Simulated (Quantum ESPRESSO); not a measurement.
# PbSe (Clausthalite): functionals and potentials for phonons, part 2 of 6

How much do the vibrations of PbSe (Clausthalite) move from one level of theory to another?

Quantum ESPRESSO 7.5; DFT LDA, scalar-relativistic, plane waves, PseudoDojo norm-conserving pseudopotentials.

So far. Step 2 (A first look): A gap of 0.19 eV on this mesh is too small to trust, so smearing is kept; the start stands at -2.3 GPa. Step 4 (Self-consistent run for the response): The cell stands at 0.002 GPa, close enough for phonons.

### Step 5. Linear response at Γ

At q = 0 one unit cell holds all displacements; symmetry groups them into irreducible representations that are solved one by one. With smeared occupations no response to a homogeneous field can be asked.

Contents of ph.in:

```
phonons
&INPUTPH
  prefix       = 'x'
  outdir       = './tmp'
  fildyn       = 'g.dyn'
  tr2_ph       = 1.0d-18
  alpha_mix(1) = 0.4
  nmix_ph      = 8
/
0.000000000000 0.000000000000 0.000000000000
```

Command:

```
$ OMP_NUM_THREADS=1 mpirun -n 4 ph.x -nk 4 -in ph.in > ph.out
```

What it wrote:

```text
[banners, grids, parts of the stress and lines that vanish by symmetry left out]
[banner, memory and clock lines left out]
Program PHONON v.7.5

     ./tmp/x.save/

     IMPORTANT: XC functional enforced from input :
     Exchange-correlation= PW
                           (   1   4   0   0   0   0   0)
     Any further DFT definition will be discarded
     Please, verify this is what you really want

     G-vector sticks info

     Reading collected, re-writing distributed wavefunctions in ./tmp/

     Number and degeneracy of irreps per q-point
       N         xq(1)         xq(2)         xq(3)   N irreps
       1   0.000000000   0.000000000   0.000000000       2
        3   3

     Calculation of q =    0.0000000   0.0000000   0.0000000

     phonons

     bravais-lattice index     =            0
     lattice parameter (alat)  =       8.0724  a.u.
     unit-cell volume          =     371.9615 (a.u.)^3
     number of atoms/cell      =            2
     number of atomic types    =            2
     kinetic-energy cut-off    =      86.0000  Ry
     charge density cut-off    =     344.0000  Ry
     convergence threshold     =      1.0E-18
     beta                      =       0.4000
     number of iterations used =            8
     Exchange-correlation= PW
                           (   1   4   0   0   0   0   0)

     celldm(1)=    8.07243  celldm(2)=    0.00000  celldm(3)=    0.00000
     celldm(4)=    0.00000  celldm(5)=    0.00000  celldm(6)=    0.00000

     crystal axes: (cart. coord. in units of alat)
               a(1) = ( -0.7071  0.0000  0.7071 )
               a(2) = (  0.0000  0.7071  0.7071 )
               a(3) = ( -0.7071  0.7071  0.0000 )

     reciprocal axes: (cart. coord. in units 2 pi/alat)
               b(1) = ( -0.7071 -0.7071  0.7071 )
               b(2) = (  0.7071  0.7071  0.7071 )
               b(3) = ( -0.7071  0.7071 -0.7071 )

     Atoms inside the unit cell:

     Cartesian axes

     site n.  atom      mass           positions (alat units)
        1  Pb    207.2000   tau(    1) = (    0.00000    0.00000    0.00000  )
        2  Se     78.9710   tau(    2) = (   -0.70711    0.70711    0.70711  )

     Computing dynamical matrix for
                    q = (   0.0000000   0.0000000   0.0000000 )

     49 Sym.Ops. (with q -> -q+G )

     G cutoff =  567.8157  (  39957 G-vectors)     FFT grid: ( 48, 48, 48)

     number of k points=    72  Gaussian smearing, width (Ry)=  0.0020
                       cart. coord. in units 2pi/alat
        k(    1) = (   0.0000000   0.0000000   0.0000000), wk =   0.0011574
        k(    2) = (  -0.0589256   0.0589256  -0.0589256), wk =   0.0092593
        k(    3) = (  -0.1178511   0.1178511  -0.1178511), wk =   0.0092593
        [... further k-points left out ...]

     PseudoPot. # 1 for Pb read from file:
     ./pseudo/Pb.upf
     Pseudo is Norm-conserving + core correction, Zval = 14.0
     Using radial grid of 1638 points,  6 beta functions with:
                l(1) =   0
                l(2) =   0
                l(3) =   1
                l(4) =   1
                l(5) =   2
                l(6) =   2

     PseudoPot. # 2 for Se read from file:
     ./pseudo/Se.upf
     Pseudo is Norm-conserving + core correction, Zval = 16.0
     Using radial grid of 1198 points,  6 beta functions with:
                l(1) =   0
                l(2) =   0
                l(3) =   1
                l(4) =   1
                l(5) =   2
                l(6) =   2

     Mode symmetry, O_h (m-3m)  point group:

     Atomic displacements:
     There are    2 irreducible representations

     Representation     1      3 modes -  To be done

     Representation     2      3 modes -  To be done

     Alpha used in Ewald sum =   2.8000

     Representation #   1 modes #   1   2   3

     Self-consistent Calculation
      iter #   1   av.it.:  10.6
      thresh= 1.000E-02 alpha_mix =  0.400 |ddv_scf|^2 =  4.041E-06
      iter #   2   av.it.:  15.7
      thresh= 2.010E-04 alpha_mix =  0.400 |ddv_scf|^2 =  6.093E-08
      iter #   3   av.it.:  16.3
      thresh= 2.468E-05 alpha_mix =  0.400 |ddv_scf|^2 =  2.546E-09
      iter #   4   av.it.:  15.4
      thresh= 5.046E-06 alpha_mix =  0.400 |ddv_scf|^2 =  6.803E-10
      iter #   5   av.it.:  15.9
      thresh= 2.608E-06 alpha_mix =  0.400 |ddv_scf|^2 =  2.046E-12
      iter #   6   av.it.:  16.1
      thresh= 1.430E-07 alpha_mix =  0.400 |ddv_scf|^2 =  3.688E-14
      iter #   7   av.it.:  15.8
      thresh= 1.920E-08 alpha_mix =  0.400 |ddv_scf|^2 =  5.836E-15
      iter #   8   av.it.:  16.2
      thresh= 7.639E-09 alpha_mix =  0.400 |ddv_scf|^2 =  9.610E-17
      iter #   9   av.it.:  16.4
      thresh= 9.803E-10 alpha_mix =  0.400 |ddv_scf|^2 =  6.404E-19

     End of self-consistent calculation

     Convergence has been achieved

     Representation #   2 modes #   4   5   6

     Self-consistent Calculation
      iter #   1   av.it.:   8.0
      thresh= 1.000E-02 alpha_mix =  0.400 |ddv_scf|^2 =  1.649E-06
      iter #   2   av.it.:  15.4
      thresh= 1.284E-04 alpha_mix =  0.400 |ddv_scf|^2 =  8.453E-09
      iter #   3   av.it.:  15.9
      thresh= 9.194E-06 alpha_mix =  0.400 |ddv_scf|^2 =  1.282E-09
      iter #   4   av.it.:  15.8
      thresh= 3.580E-06 alpha_mix =  0.400 |ddv_scf|^2 =  1.036E-10
      iter #   5   av.it.:  15.6
      thresh= 1.018E-06 alpha_mix =  0.400 |ddv_scf|^2 =  3.187E-12
      iter #   6   av.it.:  15.1
      thresh= 1.785E-07 alpha_mix =  0.400 |ddv_scf|^2 =  2.866E-14
      iter #   7   av.it.:  15.2
      thresh= 1.693E-08 alpha_mix =  0.400 |ddv_scf|^2 =  3.430E-15
      iter #   8   av.it.:  16.1
      thresh= 5.857E-09 alpha_mix =  0.400 |ddv_scf|^2 =  1.017E-16
      iter #   9   av.it.:  16.1
      thresh= 1.008E-09 alpha_mix =  0.400 |ddv_scf|^2 =  3.958E-19

     End of self-consistent calculation

     Convergence has been achieved

     Number of q in the star =    1
     List of q in the star:
          1   0.000000000   0.000000000   0.000000000

     Diagonalizing the dynamical matrix

     q = (    0.000000000   0.000000000   0.000000000 )

 **************************************************************************
     freq (    1) =      -0.034920 [THz] =      -1.164813 [cm-1]
     freq (    2) =      -0.034920 [THz] =      -1.164813 [cm-1]
     freq (    3) =      -0.034920 [THz] =      -1.164813 [cm-1]
     freq (    4) =       1.393975 [THz] =      46.497999 [cm-1]
     freq (    5) =       1.393975 [THz] =      46.497999 [cm-1]
     freq (    6) =       1.393975 [THz] =      46.497999 [cm-1]
 **************************************************************************

     Mode symmetry, O_h (m-3m)  point group:

     freq (   1-   3) =         -1.2  [cm-1]   --> T_1u G_15  G_4- I
     freq (   4-   6) =         46.5  [cm-1]   --> T_1u G_15  G_4- I
```

The job ended after 7.5 min (4 MPI ranks of Arm Neoverse V2, shared host).

This step gave:

- largest acoustic frequency at the zone centre before the sum rule: -1.16 cm⁻¹
- highest optical zone-centre mode (no LO-TO term): 46.5 cm⁻¹
- lowest optical zone-centre mode: 46.5 cm⁻¹

The acoustic modes at Γ come out as far as 1.2 cm⁻¹ from zero, where they should vanish, a small numerical error.

### Step 6. Modes with the sum rule

A rigid shift of the crystal must cost nothing, but grids and finite bases break this; the acoustic sum rule is imposed before the matrix is diagonalised again.

Contents of dynmat.in:

```
&INPUT
  fildyn = 'g.dyn'
  asr    = 'simple'
  fileig = 'dynmat.eig'
/
```

Command:

```
$ dynmat.x -in dynmat.in > dynmat.out
```

What it wrote:

```text
[banner, memory and clock lines left out]
Program DYNMAT v.7.5

     Reading Dynamical Matrix from file g.dyn
     ...Force constants read
     ...epsilon and Z* not read (not found on file)
     A direction for q was not specified:TO-LO splitting will be absent

     Polarizability (A^3 units)
     multiply by 1.000000 for Clausius-Mossotti correction
         0.000000    0.000000    0.000000
         0.000000    0.000000    0.000000
         0.000000    0.000000    0.000000

     IR activities are in (D/A)^2/amu units

# mode   [cm-1]    [THz]      IR
    1     -0.00   -0.0000    0.0000
    2      0.00    0.0000    0.0000
    3      0.00    0.0000    0.0000
    4     46.56    1.3958    0.0000
    5     46.56    1.3958    0.0000
    6     46.56    1.3958    0.0000
```

The job ended after 0.47 s (1 thread).

Read from the output:

```
highest optical zone-centre mode (no LO-TO term) : 46.56 cm⁻¹
lowest optical zone-centre mode                  : 46.56 cm⁻¹
```

Unit eigenvectors of the mass-weighted matrix after the sum rule; no LO-TO term. Modes at Γ, with each element's share of the kinetic energy:

| mode | frequency (cm⁻¹) | symmetry | Pb % | Se % |
| --- | --- | --- | --- | --- |
| 1 | 0.0 | acoustic | 72 | 28 |
| 2 | 0.0 | acoustic | 72 | 28 |
| 3 | 0.0 | acoustic | 72 | 28 |
| 4 | 46.6 | T1u | 28 | 72 |
| 5 | 46.6 | T1u | 28 | 72 |
| 6 | 46.6 | T1u | 28 | 72 |

Displacements in mode 4 (46.6 cm⁻¹), the largest set to 1:
```
Pb1  0.00 -0.02 -0.38
Se2  0.00  0.05  1.00
```

The rule moves no optical mode by more than 0.1 cm⁻¹.

### Step 7. Relaxing the cell and atoms, PBE, PseudoDojo NC

Each level has its own equilibrium cell, and frequencies belong to that cell.

The potential files change with the level, under the same file names as before.

This step: DFT PBE, scalar-relativistic, plane waves, PseudoDojo norm-conserving pseudopotentials (Quantum ESPRESSO 7.5).

Contents of relax.in:

```
&CONTROL
  calculation   = 'vc-relax'
  prefix        = 'x'
  outdir        = './tmp'
  pseudo_dir    = './pseudo'
  tprnfor       = .true.
  tstress       = .true.
  forc_conv_thr = 2.0d-05
  etot_conv_thr = 1.0d-07
  nstep         = 40
/
&SYSTEM
  ibrav       = 0
  nat         = 2
  ntyp        = 2
  ecutwfc     = 103
  occupations = 'smearing'
  smearing    = 'gaussian'
  degauss     = 0.002
/
&ELECTRONS
  conv_thr         = 1.0d-11
  mixing_beta      = 0.7
  electron_maxstep = 100
/
&IONS
/
&CELL
  press_conv_thr = 0.2
/
ATOMIC_SPECIES
 Pb    207.2000  Pb.upf
 Se     78.9710  Se.upf
CELL_PARAMETERS angstrom
    -3.020580898    0.000000000    3.020580898
     0.000000000    3.020580898    3.020580898
    -3.020580898    3.020580898    0.000000000
ATOMIC_POSITIONS crystal
 Pb     0.000000000   0.000000000   0.000000000
 Se     0.500000000   0.500000000   0.500000000
K_POINTS automatic
 10 10 10 0 0 0
```

Command:

```
$ OMP_NUM_THREADS=1 mpirun -n 4 pw.x -nk 4 -in relax.in > relax.out
```

What it wrote:

```text
[banners, grids, parts of the stress and lines that vanish by symmetry left out]
[banner, memory and clock lines left out]
Program PWSCF v.7.5

[...]
kinetic-energy cutoff     =     103.0000  Ry
     charge density cutoff     =     412.0000  Ry
     scf convergence threshold =      1.0E-11
[...]
energy convergence thresh.=      1.0E-07
     force convergence thresh. =      2.0E-05
     press convergence thresh. =      2.0E-01
     Exchange-correlation= PBE
                           (   1   4   3   4   0   0   0)
[...]
48 Sym. Ops., with inversion, found
[...]
number of k points=    47  Gaussian smearing, width (Ry)=  0.0020
[...]
End of self-consistent calculation
[...]
the Fermi energy is    10.2884 ev
!    total energy              =    -383.31561851 Ry
[...]
scf convergence threshold =      1.0E-13
[...]
press convergence thresh. =      2.0E-01
     Exchange-correlation= PBE
                           (   1   4   3   4   0   0   0)
[...]
48 Sym. Ops., with inversion, found
[...]
number of k points=    47  Gaussian smearing, width (Ry)=  0.0020
[...]
c_bands:  1 eigenvalues not converged
     c_bands:  1 eigenvalues not converged
[...]
End of self-consistent calculation
[...]
the Fermi energy is     8.9470 ev
!    total energy              =    -383.32078311 Ry
[...]
convergence has been achieved in  12 iterations
[...]
atom    1 type  1   force =     0.00000000   -0.00000000   -0.00000000
     atom    2 type  2   force =     0.00000000    0.00000000    0.00000000
     Total force =     0.000000     Total SCF correction =     0.000000
[...]
total   stress  (Ry/bohr**3)                   (kbar)     P=       -0.01
[...]
XML data file, charge density, pseudopotentials, collected wavefunctions
```

Elapsed: 2.9 min, on 4 MPI ranks; 11 min of CPU time.

Step by step:

| step | energy less that of the first step (eV) | largest force (eV/Å) | pressure (GPa) | volume (Å³) |
| --- | --- | --- | --- | --- |
| 1 | 0.0000 | 0.0000 | 4.89 | 55.12 |
| 2 | -0.0353 | 0.0000 | 3.30 | 56.51 |
| 3 | -0.0595 | 0.0000 | 1.74 | 58.06 |
| 4 | -0.0701 | 0.0000 | 0.16 | 59.89 |
| 5 | -0.0702 | 0.0000 | 0.01 | 60.08 |
| 6 | -0.0702 | 0.0000 | 0.00 | 60.09 |
| 7 | -0.0703 | 0.0000 | 0.00 | 60.09 |

| conventional cell, symmetrised | before | after | change |
| --- | --- | --- | --- |
| a (Å) | 6.041 | 6.217 | +2.9 % |
| b (Å) | 6.041 | 6.217 | +2.9 % |
| c (Å) | 6.041 | 6.217 | +2.9 % |
| volume (Å³/atom) | 27.56 | 30.04 | +9.0 % |

Final coordinates:

```
CELL_PARAMETERS angstrom
-3.10874 0.00000 3.10874
0.00000 3.10874 3.10874
-3.10874 3.10874 0.00000
ATOMIC_POSITIONS crystal
Pb 0.00000 0.00000 0.00000
Se 0.50000 0.50000 0.50000
```

Read from the output:

```
volume per atom   : 30.04 Å³
pressure          : -0.001 GPa
gap on the k-mesh : 0.4407 eV
```

The volume changes by +9.0 % from the cell with which this run began.

### Step 8. Ground state, PBE, PseudoDojo NC

Contents of scf.in:

```
&CONTROL
  calculation = 'scf'
  prefix      = 'x'
  outdir      = './tmp'
  pseudo_dir  = './pseudo'
  tprnfor     = .true.
  tstress     = .true.
/
&SYSTEM
  ibrav       = 0
  nat         = 2
  ntyp        = 2
  ecutwfc     = 86.0
  occupations = 'smearing'
  smearing    = 'gaussian'
  degauss     = 0.002
/
&ELECTRONS
  conv_thr         = 1.0d-12
  mixing_beta      = 0.7
  electron_maxstep = 100
/
ATOMIC_SPECIES
 Pb    207.2000  Pb.upf
 Se     78.9710  Se.upf
CELL_PARAMETERS angstrom
    -3.108739393    0.000000000    3.108739393
     0.000000000    3.108739393    3.108739393
    -3.108739393    3.108739393    0.000000000
ATOMIC_POSITIONS crystal
 Pb     0.000000000   0.000000000   0.000000000
 Se     0.500000000   0.500000000   0.500000000
K_POINTS automatic
 12 12 12 0 0 0
```

Command:

```
$ OMP_NUM_THREADS=1 mpirun -n 4 pw.x -nk 4 -in scf.in > scf.out
```

What it wrote:

```text
[banners, grids, parts of the stress and lines that vanish by symmetry left out]
[banner, memory and clock lines left out]
Program PWSCF v.7.5

[...]
kinetic-energy cutoff     =      86.0000  Ry
     charge density cutoff     =     344.0000  Ry
     scf convergence threshold =      1.0E-12
[...]
Exchange-correlation= PBE
                           (   1   4   3   4   0   0   0)
[...]
48 Sym. Ops., with inversion, found
[...]
number of k points=    72  Gaussian smearing, width (Ry)=  0.0020
[...]
End of self-consistent calculation
[...]
the Fermi energy is     8.9471 ev
!    total energy              =    -383.32074672 Ry
[...]
convergence has been achieved in  12 iterations
[...]
atom    1 type  1   force =     0.00000000    0.00000000   -0.00000000
     atom    2 type  2   force =    -0.00000000   -0.00000000    0.00000000
     Total force =     0.000000     Total SCF correction =     0.000000
[...]
total   stress  (Ry/bohr**3)                   (kbar)     P=       -0.01
[...]
XML data file, charge density, pseudopotentials, collected wavefunctions
```

Run time: 35 s. Hardware: 4 MPI ranks.

### Step 9. Self-consistent run for the response, PBE, PseudoDojo NC

scf.in, as its differences from that of step 8:

```diff
@@ -13,5 +13,4 @@
   ecutwfc     = 86.0
-  occupations = 'smearing'
-  smearing    = 'gaussian'
-  degauss     = 0.002
+  occupations = 'fixed'
+  nbnd        = 17
 /
```

What it wrote:

```text
[banners, grids, parts of the stress and lines that vanish by symmetry left out]
[banner, memory and clock lines left out]
Program PWSCF v.7.5

[...]
kinetic-energy cutoff     =      86.0000  Ry
     charge density cutoff     =     344.0000  Ry
     scf convergence threshold =      1.0E-12
[...]
Exchange-correlation= PBE
                           (   1   4   3   4   0   0   0)
[...]
48 Sym. Ops., with inversion, found
[...]
number of k points=    72
[...]
End of self-consistent calculation
[...]
highest occupied, lowest unoccupied level (ev):     8.6916    9.1323
!    total energy              =    -383.32074672 Ry
[...]
convergence has been achieved in  14 iterations
[...]
atom    1 type  1   force =     0.00000000    0.00000000   -0.00000000
     atom    2 type  2   force =    -0.00000000   -0.00000000    0.00000000
     Total force =     0.000000     Total SCF correction =     0.000000
[...]
total   stress  (Ry/bohr**3)                   (kbar)     P=       -0.01
[...]
XML data file, charge density, pseudopotentials, collected wavefunctions
```

The job ended after 38 s (4 MPI ranks).

### Step 10. Zone-centre response, PBE, PseudoDojo NC

It starts from a fresh copy of the ground state of step 9.

Contents of ph.in:

```
phonons
&INPUTPH
  prefix = 'x'
  outdir = './tmp'
  fildyn = 'g.dyn'
  tr2_ph = 1.0d-18
  epsil  = .true.
/
0.000000000000 0.000000000000 0.000000000000
```

Command:

```
$ OMP_NUM_THREADS=1 mpirun -n 4 ph.x -nk 4 -in ph.in > ph.out
```

What it wrote:

```text
[banners, grids, parts of the stress and lines that vanish by symmetry left out]
[banner, memory and clock lines left out]
Program PHONON v.7.5

[...]
Exchange-correlation= PBE
                           (   1   4   3   4   0   0   0)
[...]
kinetic-energy cut-off    =      86.0000  Ry
     charge density cut-off    =     344.0000  Ry
     convergence threshold     =      1.0E-18
[...]
Exchange-correlation= PBE
                           (   1   4   3   4   0   0   0)
[...]
q = (   0.0000000   0.0000000   0.0000000 )
     49 Sym.Ops. (with q -> -q+G )
     G cutoff =  601.4438  (  43655 G-vectors)     FFT grid: ( 50, 50, 50)
     number of k points=    72
[...]
Mode symmetry, O_h (m-3m)  point group:
[...]
Dielectric constant
[...]
End of electric fields calculation
          Dielectric constant in cartesian axis
          (      20.390079651      -0.000000000      -0.000000000 )
[...]
Ey  (       -0.00000        4.73132       -0.00000 )
      Ez  (        0.00000       -0.00000        4.73132 )
           atom    2  Se    Mean Z*:       -4.72744
      Ex  (       -4.72744        0.00000        0.00000 )
      Ey  (        0.00000       -4.72744       -0.00000 )
      Ez  (        0.00000       -0.00000       -4.72744 )
          Effective charges Sum: Mean:        0.00388
[...]
Effective charges (d Force / dE) in cartesian axis with asr applied:
           atom    1  Pb    Mean Z*:        4.72938
[...]
atom    2  Se    Mean Z*:       -4.72938
[...]
q = (    0.000000000   0.000000000   0.000000000 )
[...]
freq (    1) =      -0.075888 [THz] =      -2.531353 [cm-1]
     freq (    2) =      -0.075888 [THz] =      -2.531353 [cm-1]
     freq (    3) =      -0.075888 [THz] =      -2.531353 [cm-1]
     freq (    4) =       1.024439 [THz] =      34.171599 [cm-1]
     freq (    5) =       1.024439 [THz] =      34.171599 [cm-1]
     freq (    6) =       1.024439 [THz] =      34.171599 [cm-1]
[...]
Mode symmetry, O_h (m-3m)  point group:
     freq (   1-   3) =         -2.5  [cm-1]   --> T_1u G_15  G_4- I
     freq (   4-   6) =         34.2  [cm-1]   --> T_1u G_15  G_4- I
```

Run time: 15 min. Hardware: 4 MPI ranks.

Read from the output:

```
miss of the charge sum rule                                       : 0.003880 e
largest acoustic frequency at the zone centre before the sum rule : -2.53 cm⁻¹
highest optical zone-centre mode (no LO-TO term)                  : 34.17 cm⁻¹
lowest optical zone-centre mode                                   : 34.17 cm⁻¹
mean high-frequency dielectric constant                           : 20.39
largest Born charge in size (third of the trace)                  : 4.731 e
```

Born charge (rows field, columns displacement), before the sum rule (e), principal values of the symmetric part by kind of site:

| atom | atoms with these values | low | middle | high | mean |
| --- | --- | --- | --- | --- | --- |
| Pb1 | 1 | 4.73 | 4.73 | 4.73 | 4.73 |
| Se2 | 1 | -4.73 | -4.73 | -4.73 | -4.73 |

In full for Pb1:

```
4.73 0.00 0.00
0.00 4.73 0.00
0.00 0.00 4.73
```

The acoustic modes at Γ come out as far as 2.5 cm⁻¹ from zero, where they should vanish, a small numerical error; the Born charges miss their sum rule by 0.0039 e, which is good.

(Continued in part 3 of 6.)

[Host names and launcher messages were left out of these logs when they were recorded.]

[Logs are printed without paths, hosts, clocks, repeated set-up lines and the standing remarks that a program may print on its own settings, such as how far it seeks lower states.]

[Hosts, paths, dates, database ids (printed as entryN), source tags and the programs' standing remarks are cut or masked in the printed files.]
